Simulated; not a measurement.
# CeO2: what the settings do to the optical spectrum, part 2 of 2

How far do the settings move the optical read-outs of CeO2?

DFT, PBE+U, plane-wave PAW, default files, scalar-relativistic, independent-particle optical response without local fields.

So far, electronic dielectric constant ε∞, mean over x, y and z (by symmetry where fewer were run): step 2 (spectrum) 6.58.

### 6. Settings drawn wide

The geometry of step 2 again, with the functional changed.

This step: DFT, revPBE+U, plane-wave PAW, default files, scalar-relativistic, independent-particle optical response without local fields.

File input.yaml:

```yaml
crystal:
  lattice:
    - [0.0, 2.70365, 2.70365]
    - [2.70365, 0.0, 2.70365]
    - [2.70365, 2.70365, 0.0]
  atoms:
    - { symbol: Ce, position: [0.0, 0.0, 0.0] }
    - { symbol: O, position: [0.75, 0.75, 0.75] }
    - { symbol: O, position: [0.25, 0.25, 0.25] }
kpoints:
  mp_grid: { grid: [7, 7, 7] }
scf:
  occupations: { method: gaussian, width: 0.02 }
hamiltonian:
  xc: revpbe
  pseudopotentials: { kind: paw }
  hubbard: [{ species: Ce, l: f, u_eff: 5 }]
output:
  optics:
    e_range: [0, 40]
    de: 0.05
    sigma: 0.15
    nscf_kmesh: { grid: [10, 10, 10] }
    bands: auto
```

On the command line:

```console
$ dft run input.yaml --threads 2 --pin off --max-ram 5120MiB --backend cpu --events-out ev --progress --plain --runs-dir out
```

Numbers of over 12 decimals in the logs are rounded to 6 here.

Log:

```text
[...]
Crystal: 3 atoms, lattice volume = 39.526 Å³
Basis set: ecut = 420 eV, 749 PW (Γ)
Bands: 16, of which v1, the nominal top of the filled ones, is band 12 counted from 1 (11 counted from 0)
[...]
k-points: 20 of 343
[...]
SCF converged after 13 iterations
Free energy (F): -7723.187189 eV
[...]
Fermi energy:    12.877476 eV
[...]
Bands: 22, of which v1, the nominal top of the filled ones, is band 12 counted from 1 (11 counted from 0)
[...]
SCF 2 converged in 4 iterations: F = -7723.187189 eV  dr2 = 4.24e-12
[...]
SCF converged after 17 iterations (13 of them on 16 bands)
Free energy (F): -7723.187189 eV
[...]
Fermi energy:    12.877506 eV
[...]
(head of the table of spectra)
# eps_inf(xx yy zz) = 6.544289 6.544289 6.544289
# eps_inf_bands = all
# eps_inf_summed_bands(xx yy zz) = 6.523911 6.523911 6.523911
# eps_inf_completed(xx yy zz) = 6.544289 6.544289 6.544289
# k_sum = mesh_cells
# eps2_relative_error = 0.0016
# eps_inf_relative_error = 0.0037
# f_sum_n_eff(xx yy zz) = 20.483960 20.483960 20.483960 of n_electrons = 24.000000
# f_sum_n_eff_momentum_only(xx yy zz) = 23.753158 23.753158 23.753158
# n_bands = 60
# n_bands_set_by = photon_energy
# valid_up_to_ev = 47.673553
# evaluated_top_ev = 89.150000
# all_electron_strengths = true
# band_completion = completed
# lanczos_steps = 5
# wanted_up_to_ev = 37.615390
# change_inside_cells = 0.0001 (estimated)
```

It took 20 s on 2 threads of Arm Neoverse V1, shared host; peak memory 0.77 GiB.

Numbers from this step:

```
electronic dielectric constant ε∞, mean over x, y and z (by symmetry where fewer were run)                                                          : 6.544
absorption onset, first axis (α over 10⁴ cm⁻¹, or the direct gap if that lies higher)                                                               : 2.582 eV
main peak of Im epsilon, first axis                                                                                                                 : 9.552 eV
centre of weight of the strongest loss peak in the window                                                                                           : 31.93 eV
photocurrent from vertical transitions in a film 500 nm thick on a perfect mirror (two passes), AM1.5G, no front reflection, all carriers collected : 5.223 mA/cm²
least direct gap on the mesh                                                                                                                        : 2.582 eV
spectra valid up to                                                                                                                                 : 47.67 eV
electrons in the f-sum                                                                                                                              : 20.48
```

The Im ε has structure finer than the step of the table below, so its rows give means over 1 eV, whole bins alone (the curve runs from 0 to 40 eV). Peaks (eV: height): base run 3.0: 8.84, 6.1: 4.14, 6.9: 5.05, 9.6: 9.24, 11.4: 6.40, 22.2: 2.79, 24.5: 3.10; settings drawn wide 3.0: 8.83, 7.0: 4.97, 9.6: 9.38, 11.3: 6.22, 22.3: 2.83, 24.6: 3.02.

The runs together. Im ε against photon energy; means over each step:

| photon energy (eV) | base run | settings drawn wide |
| --- | --- | --- |
| 1 | 0 | 0 |
| 2 | 0.0132 | 0.0123 |
| 3 | 5.62 | 5.59 |
| 4 | 4.26 | 4.27 |
| 5 | 3.32 | 3.33 |
| 6 | 3.49 | 3.37 |
| 7 | 3.48 | 3.34 |
| 8 | 3.88 | 3.63 |
| 9 | 8.37 | 8.43 |
| 10 | 6.10 | 6.18 |
| 11 | 5.01 | 5.05 |
| 12 | 2.84 | 2.84 |
| 13 | 1.06 | 1.06 |
| 14 | 0.474 | 0.456 |
| 15 | 0.595 | 0.534 |
| 16 | 0.843 | 0.813 |
| 17 | 0.682 | 0.718 |
| 18 | 1.07 | 0.982 |
| 19 | 2.25 | 2.21 |
| 20 | 2.52 | 2.55 |
| 21 | 2.11 | 2.15 |
| 22 | 2.54 | 2.53 |
| 23 | 2.55 | 2.58 |
| 24 | 2.01 | 1.96 |
| 25 | 2.04 | 2.15 |
| 26 | 1.43 | 1.44 |
| 27 | 1.51 | 1.52 |
| 28 | 0.776 | 0.778 |
| 29 | 0.614 | 0.618 |
| 30 | 0.503 | 0.499 |
| 31 | 0.407 | 0.411 |
| 32 | 0.321 | 0.329 |
| 33 | 0.344 | 0.347 |
| 34 | 0.321 | 0.323 |
| 35 | 0.247 | 0.252 |
| 36 | 0.249 | 0.249 |
| 37 | 0.217 | 0.216 |
| 38 | 0.259 | 0.258 |
| 39 | 0.286 | 0.285 |

ε∞ goes from 6.58 to 6.54, the least direct gap stays at 2.58 eV, the onset stays at 2.58 eV and the main peak stays at 9.55 eV, at about the same cost.

### 7. Cost and result

Missteps, static runs and runs along another axis are left out of this table.

Times are for 2 threads of Arm Neoverse V1, shared host. The runs compared:

| no. | run | electronic dielectric constant ε∞, mean over x, y and z (by symmetry where fewer were run) | absorption onset, first axis (α over 10⁴ cm⁻¹, or the direct gap if that lies higher) (eV) | centre of weight of the strongest loss peak in the window (eV) | time | memory (GiB) |
| --- | --- | --- | --- | --- | --- | --- |
| 1 | spectrum | 6.582 | 2.576 | 31.92 | 20 s | 0.77 |
| 2 | functional revpbe | 6.544 | 2.582 | 31.93 | 20 s | 0.77 |
| 3 | settings drawn wide | 6.582 | 2.576 | 31.92 | 20 s | 0.77 |
| 4 | settings drawn wide | 6.544 | 2.582 | 31.93 | 20 s | 0.77 |

### 8. Results

| Quantity | Value |
| --- | --- |
| electronic dielectric constant ε∞, mean over x, y and z (by symmetry where fewer were run) (independent particles) | 6.58 |
| absorption onset, first axis (α over 10⁴ cm⁻¹, or the direct gap if that lies higher) | 2.58 eV |
| main peak of Im epsilon, first axis | 9.55 eV |
| centre of weight of the strongest loss peak in the window, first axis | 31.9 eV |
| photocurrent from vertical transitions in a film 500 nm thick on a perfect mirror (two passes), AM1.5G, no front reflection, all carriers collected | 5.29 mA/cm² |

What this shows: ε∞ changes by under 1 % in “functional revpbe”, “settings drawn wide” and “settings drawn wide”. Lines 0.15 eV wide carry a tail of absorption under the direct gap, past the threshold already at 2.51 eV. Excitons and phonon-assisted transitions are missing, and so are local fields. In the base run ε includes the program's bounded estimate of what the bands above those summed add. Spin-orbit coupling is left out although heavy atoms are present. Besides steps told in other documents, this task had 1 step that the program refused or didn't finish; those not told in a step above aren't shown.

[Logs are printed without paths, hosts, clocks, repeated set-up lines and the standing remarks that a program may print on its own settings, such as how far it seeks lower states.]

[Hosts, paths, dates, database ids (printed as entryN), source tags and the programs' standing remarks are cut or masked in the printed files.]
